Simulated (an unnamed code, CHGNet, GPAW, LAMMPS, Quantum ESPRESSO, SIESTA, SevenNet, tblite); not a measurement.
# Quantum ESPRESSO on glassy 40SiO2-28Al2O3-16Li2O-16SrO (mol %) (85 atoms): settings compared

How far do other settings of Quantum ESPRESSO move the forces in glassy 40SiO2-28Al2O3-16Li2O-16SrO (mol %) (85 atoms)? One run of the same program serves as the yardstick.

Program: Quantum ESPRESSO 7.5. Level of theory: the method is named at each step. Results are calculated unless marked as measured.

## Step 1: Starting point

The cell holds 85 atoms: 10 Si, 14 Al, 8 Li, 4 Sr and 49 O. Its edges and angles: a = 9.957 Å, b = 9.957 Å, c = 9.957 Å, α = 90.0°, β = 90.0°, γ = 90.0°. 85 atoms (10 Si, 14 Al, 8 Li, 4 Sr, 49 O) placed at random at 3.11 g/cm³, melted at 4000 K for 10 ps at fixed volume with the Morse and Coulomb pair potential with partial charges (Pedone, Malavasi, Menziani, Cormack and Segre, J. Phys. Chem. B 110, 11780 (2006)). Quenched from 4000 K to 300 K at 6 K/ps and fixed volume, held 5 ps, then minimised at fixed cell.

The yardstick, on the same geometry:

```
method                                           : Kohn-Sham DFT, PBE, SSSP efficiency 1.3.0 pseudopotentials, plane waves (Quantum ESPRESSO 7.5); sssp-pbe-1.3.0-efficiency, cutoffs 60/480 Ry, Γ point
r.m.s. force component                           : 0.7764 eV/Å
longest force                                    : 3.004 eV/Å
pressure                                         : 7.794 GPa
gap (highest filled to lowest empty level) : 3.648 eV
time                                             : 5.9 min on 2 MPI ranks of Arm Neoverse V1, shared host
CPU time                                         : 12 min
```

## Step 2: PBE+D3(BJ), sssp-1.3.0-efficiency, 60/480 Ry

Method: Kohn-Sham DFT, PBE+D3(BJ), SSSP efficiency 1.3.0 pseudopotentials, plane waves.

File pw.in:

```
&control
  calculation = 'scf'
  pseudo_dir = './pseudo'
  outdir = './tmp'
  disk_io = 'none'
  tprnfor = .true.
  tstress = .true.
/
&system
  ibrav = 0
  nat = 85
  ntyp = 5
  ecutwfc = 60
  ecutrho = 480
  nosym = .true.
  occupations = 'smearing'
  smearing = 'fd'
  degauss = 0.003675
  vdw_corr = 'dft-d3'
  dftd3_version = 4
  dftd3_threebody = .false.
/
&electrons
  conv_thr = 4.3e-07
  electron_maxstep = 100
  mixing_beta = 0.4
  mixing_mode = 'plain'
  diagonalization = 'david'
/
ATOMIC_SPECIES
Si 28.085 Si.upf
Al 26.982 Al.upf
Li 6.940 Li.upf
Sr 87.620 Sr.upf
O 15.999 O.upf
CELL_PARAMETERS angstrom
9.95650 0.00000 0.00000
0.00000 9.95650 0.00000
0.00000 0.00000 9.95650
ATOMIC_POSITIONS crystal
Si 0.04427 0.91730 0.20631
Si 0.96917 0.62312 0.81270
Si 0.34992 0.23476 0.29272
Si 0.29552 0.16497 0.00364
Si 0.56872 0.90855 0.12087
Si 0.66829 0.45665 0.20129
Si 0.73821 0.84892 0.58560
Si 0.24255 0.53581 0.22241
Si 0.26593 0.93305 0.78749
Si 0.52846 0.54697 0.48004
Al 0.03206 0.29280 0.61008
Al 0.83611 0.71196 0.08335
Al 0.48357 0.86815 0.44071
Al 0.33600 0.28947 0.57943
Al 0.53369 0.04097 0.68685
Al 0.67990 0.59535 0.74878
Al 0.18079 0.04035 0.48349
Al 0.80636 0.34070 0.83553
Al 0.85811 0.09901 0.50050
Al 0.19834 0.39134 0.84099
Al 0.50368 0.43647 0.91349
Al 0.28364 0.77334 0.02830
Al 0.61886 0.17638 0.95118
Al 0.66905 0.19115 0.35147
Li 0.80616 0.10864 0.14132
Li 0.79375 0.40970 0.52544
Li 0.54915 0.80626 0.85204
Li 0.76000 0.86788 0.29826
Li 0.51678 0.64851 0.05720
Li 0.25063 0.81587 0.32655
Li 0.59483 0.31163 0.63476
Li 0.02278 0.86596 0.58229
Sr 0.25174 0.62788 0.63123
Sr 0.98644 0.29970 0.14430
Sr 0.96611 0.62341 0.38248
Sr 0.91025 0.01407 0.86247
O 0.17174 0.97271 0.66308
O 0.99477 0.04238 0.12271
O 0.02097 0.15020 0.50986
O 0.60432 0.94445 0.55048
O 0.68881 0.80865 0.07528
O 0.73953 0.32293 0.25722
O 0.56488 0.60494 0.87240
O 0.85104 0.96196 0.60704
O 0.78776 0.06066 0.34064
O 0.48008 0.69891 0.49801
O 0.83192 0.51992 0.80459
O 0.19285 0.31327 0.67660
O 0.35579 0.45110 0.83169
O 0.77152 0.76260 0.46141
O 0.41800 0.92107 0.74223
O 0.63163 0.34790 0.82366
O 0.30971 0.38752 0.25072
O 0.64389 0.51968 0.59373
O 0.78107 0.56028 0.15060
O 0.92393 0.26103 0.74265
[... 25 atom lines left out ...]
O 0.41561 0.43671 0.52585
O 0.18704 0.28000 0.97116
O 0.09212 0.51489 0.17843
O 0.70666 0.76521 0.71492
K_POINTS gamma
```

The run is started by

```console
$ OMP_NUM_THREADS=1 mpirun -np 2 pw.x -in pw.in > output.txt
```

The program printed:

```text
Program PWSCF
     gamma-point specific algorithms are used
     Parallelization info
     sticks:   dense  smooth     PW     G-vecs:    dense   smooth      PW
     Min        6760    3384    843               591631   209173   26149
     Max        6765    3385    850               591632   209176   26150
     Sum       13525    6769   1693              1183263   418349   52299
     bravais-lattice index     =            0
     lattice parameter (alat)  =      18.8151  a.u.
     unit-cell volume          =    6660.6513 (a.u.)^3
     number of atoms/cell      =           85
     number of atomic types    =            5
     number of electrons       =       440.00
     number of Kohn-Sham states=          264
     kinetic-energy cutoff     =      60.0000  Ry
     charge density cutoff     =     480.0000  Ry
     scf convergence threshold =      4.3E-07
     mixing beta               =       0.4000
     number of iterations used =            8  plain     mixing
     Exchange-correlation= SLA  PW   PBX  PBC
                           (   1   4   3   4   0   0   0)
     crystal axes: (cart. coord. in units of alat)
               a(1) = (   1.000000   0.000000   0.000000 )
               a(2) = (   0.000000   1.000000   0.000000 )
               a(3) = (   0.000000   0.000000   1.000000 )
     reciprocal axes: (cart. coord. in units 2 pi/alat)
               b(1) = (  1.000000  0.000000  0.000000 )
               b(2) = (  0.000000  1.000000  0.000000 )
               b(3) = (  0.000000  0.000000  1.000000 )
     PseudoPot. # 1 for Si:
     Pseudo is Ultrasoft + core correction, Zval =  4.0
     PseudoPot. # 2 for Al:
     Pseudo is Projector augmented-wave + core cor, Zval =  3.0
     PseudoPot. # 3 for Li:
     Pseudo is Ultrasoft, Zval =  3.0
     PseudoPot. # 4 for Sr:
     Pseudo is Ultrasoft + core correction, Zval = 10.0
     PseudoPot. # 5 for O :
     Pseudo is Projector augmented-wave + core cor, Zval =  6.0
     atomic species   valence    mass     pseudopotential
     Si                4.00    28.08500     Si( 1.00)
     Al                3.00    26.98200     Al( 1.00)
     Li                3.00     6.94000     Li( 1.00)
     Sr               10.00    87.62000     Sr( 1.00)
     O                 6.00    15.99900     O ( 1.00)
     No symmetry found
   Cartesian axes
     --------------------------------------------
     DFT-D3 Dispersion Correction (no 3-body):
     --------------------------------------------
       Reference C6 values for interpolation:
         atom   Coordination number   C6
         Li         0.000          2326.89
         Li         0.987           170.64
         O          0.000            31.01
[...]
Sr         0.980          4625.32
         Sr         1.914           983.49
       Values used:
         atom   Coordination number  R0_AB[au]  C6      C8
         Si         7.467            3.583    299.55  21425.58
         Si         6.255            3.583    299.55  21425.58
         Si         5.425            3.583    299.55  21425.58
[...]
O          2.974            2.345     20.74    418.58
         O          3.104            2.345     20.74    418.58
         Molecular C6 ( Ry / a.u.^6 ) =    716856.93
     number of k points=     1  Fermi-Dirac smearing, width (Ry)=  0.0037
                       cart. coord. in units 2pi/alat
        k(    1) = (   0.0000000   0.0000000   0.0000000), wk =   2.0000000
     Dense  grid:   591632 G-vectors     FFT dimensions: ( 135, 135, 135)
     Smooth grid:   209175 G-vectors     FFT dimensions: (  96,  96,  96)
     Initial potential from superposition of free atoms
     starting charge     436.2217, renormalised to     440.0000
     negative rho (up, down):  2.570E-01 0.000E+00
     Starting wfcs are  384 randomized atomic wfcs
     Self-consistent Calculation
     iteration #  1     ecut=    60.00 Ry     beta= 0.40
     negative rho (up, down):  2.568E-01 0.000E+00
     total energy              =   -3111.70642053 Ry
     estimated scf accuracy    <      19.12884195 Ry
     iteration #  2     ecut=    60.00 Ry     beta= 0.40
     negative rho (up, down):  2.592E-01 0.000E+00
     total energy              =   -3116.12210751 Ry
     estimated scf accuracy    <       0.89249434 Ry
     iteration #  3     ecut=    60.00 Ry     beta= 0.40
[...]
total energy              =   -3116.18487224 Ry
     estimated scf accuracy    <       0.33642742 Ry
[...]
total energy              =   -3116.22830312 Ry
[...]
iteration # 11     ecut=    60.00 Ry     beta= 0.40
[...]
total energy              =   -3116.22830424 Ry
     estimated scf accuracy    <       0.00000061 Ry
     iteration # 12     ecut=    60.00 Ry     beta= 0.40
[...]
End of self-consistent calculation
          k = 0.0000 0.0000 0.0000 ( 26150 PWs)   bands (ev):
   -39.1978 -38.9262 -38.7127 -38.5420 -38.2362 -38.0480 -38.0235 -37.8766
   -29.0985 -28.6488 -28.3296 -27.4823 -14.8411 -14.7363 -14.5617 -14.4675
   -14.4053 -14.0926 -14.0366 -13.9367 -13.9151 -13.7209 -13.6560 -13.4353
[...]
12.6802  12.7272  12.8192  12.8919  12.9170  12.9491  13.0094  13.0358
    13.0777  13.2281  13.2523  13.3278  13.3784  13.4303  13.4827  13.5454
     the Fermi energy is     7.3275 ev
!    total energy              =   -3116.22830435 Ry
     estimated scf accuracy    <       0.00000004 Ry
     smearing contrib. (-TS)   =      -0.00000000 Ry
     internal energy E=F+TS    =   -3116.22830435 Ry
     The total energy is F=E-TS. E is the sum of the following terms:
     one-electron contribution =    -759.15397917 Ry
     hartree contribution      =     625.07726896 Ry
     xc contribution           =    -574.29100374 Ry
     ewald contribution        =   -1455.63133461 Ry
     DFT-D3 Dispersion         =      -1.14610924 Ry
     one-center paw contrib.   =    -951.08314655 Ry
     convergence has been achieved in  12 iterations
     negative rho (up, down):  2.643E-01 0.000E+00
     Forces acting on atoms (cartesian axes, Ry/au):
     atom    1 type  1   force =     0.02992688   -0.01104196   -0.01673533
     atom    2 type  1   force =    -0.03598846   -0.01751137   -0.01895032
     atom    3 type  1   force =     0.00703390    0.04568802   -0.03861684
[...]
atom   84 type  5   force =    -0.10331036   -0.03860462   -0.02379636
     atom   85 type  5   force =    -0.01578246   -0.00315549    0.08883873
     Total force =     0.482351     Total SCF correction =     0.000428
     Computing stress (Cartesian axis) and pressure
     negative rho (up, down):  2.643E-01 0.000E+00
          total   stress  (Ry/bohr**3)                   (kbar)     P=       51.72
   0.00046730   0.00002070   0.00004475           68.74        3.05        6.58
   0.00002070   0.00031397   0.00003042            3.05       46.19        4.47
   0.00004475   0.00003042   0.00027348            6.58        4.47       40.23
     Message from routine punch:
     Nothing written, as per user request (disk_io='none')
```

Wall time 5.9 min (2 MPI ranks of Arm Neoverse V1, shared host); peak memory 2.9 GiB; 12 min of CPU time.

Banners, paths, timers and routine set-up lines are dropped from the logs unmarked, and long logs keep their key lines alone; longer cuts are marked.

Compared with the plane-wave run:

| Quantity | Value |
| --- | --- |
| r.m.s. force component | 0.7766 eV/Å |
| r.m.s. difference of force components | 6.748 meV/Å |
| longest difference of force vectors | 30.1 meV/Å |
| force difference over r.m.s. force | 0.8691 % |
| slope of forces against the reference's | 1 |
| correlation of force components | 1 |
| gap (highest filled to lowest empty level) | 3.648 eV |
| gap difference | 0 eV |
| pressure | 5.172 GPa |
| pressure difference | -2.622 GPa |

Length of the force difference by element (eV/Å):

```tsv
element	atoms	mean	most
Al	14	0.012	0.021
Li	8	0.011	0.018
O	49	0.007	0.013
Si	10	0.019	0.030
Sr	4	0.015	0.026
```

Levels nearest the highest filled one (eV from it): -1.05, -1.01, -0.93, -0.90, -0.81, -0.79, -0.75, -0.67, -0.45, -0.36, -0.11, 0.00, 3.65, 4.79, 5.09, 5.33, 5.37, 5.45, 5.57, 5.79, 5.81, 5.89, 6.01, 6.03.

The surroundings of Li26, which has 3 bonded neighbours where the commonest count for Li is 5, nearest first, numbered as they follow in the input and with coordinates relative to it.

```tsv
atom	x	y	z	distance (Å)	bonds	Fx	Fy	Fz (eV/Å)
Li26	0.00	0.00	0.00	0.00	3	0.34	-0.28	-0.06
O65	1.90	0.14	-0.07	1.90	3	-1.01	1.91	-1.40
O70	-0.64	-1.86	-0.07	1.97	4	-0.36	0.95	0.74
O54	-1.49	1.10	0.68	1.97	4	0.97	-0.95	-0.11
Li31	-1.98	-0.98	1.09	2.46	5	-0.12	-0.23	0.13
Al11	2.37	-1.16	0.84	2.77	4	-0.41	0.48	0.06
O42	-0.54	-0.86	-2.67	2.86	4	1.49	-0.50	-0.43
O56	1.30	-1.48	2.16	2.92	3	0.36	-1.32	0.43
O76	-2.04	1.07	-1.91	2.99	2	0.21	0.21	-0.56
```

Forces lie 0.87 % from the reference's, at 1.0 times its CPU time.

## Step 3: Summary of results

```yaml
force_difference_from_the_reference: QE PBE+D3(BJ), sssp-1.3.0-efficiency, 60/480 Ry, 0.87 %
its_cpu_time: 12 min
```

In words: In the reference's own program, potentials and cutoffs, a change of model alone moves forces by 0.87 % (QE PBE+D3(BJ), sssp-1.3.0-efficiency, 60/480 Ry). The reference's pressure holds the uncorrected Pulay stress of its 60 Ry basis, so small pressure differences, and their order, may be the reference's own error. The quench rate of 6 K/ps is many orders above laboratory rates, so the cell is likely richer in defects and strain than a real sample. The network of bonds at the start is that of the classical potential that made the cell, and needn't be the one that DFT or experiment would give. The reference's pressure of 7.8 GPa belongs to a cell and atoms that aren't relaxed at this level. The electronic-structure runs sample only Γ, in a cell whose shortest periodic width is 10 Å.

[Also dropped from logs without a mark: logging warnings of Python, and SIESTA's first energy breakdown and zero terms.]

[Logs are printed without paths, hosts, clocks, repeated set-up lines and the standing remarks that a program may print on its own settings, such as how far it seeks lower states.]

[Hosts, paths, dates, database ids (printed as entryN), source tags and the programs' standing remarks are cut or masked in the printed files.]
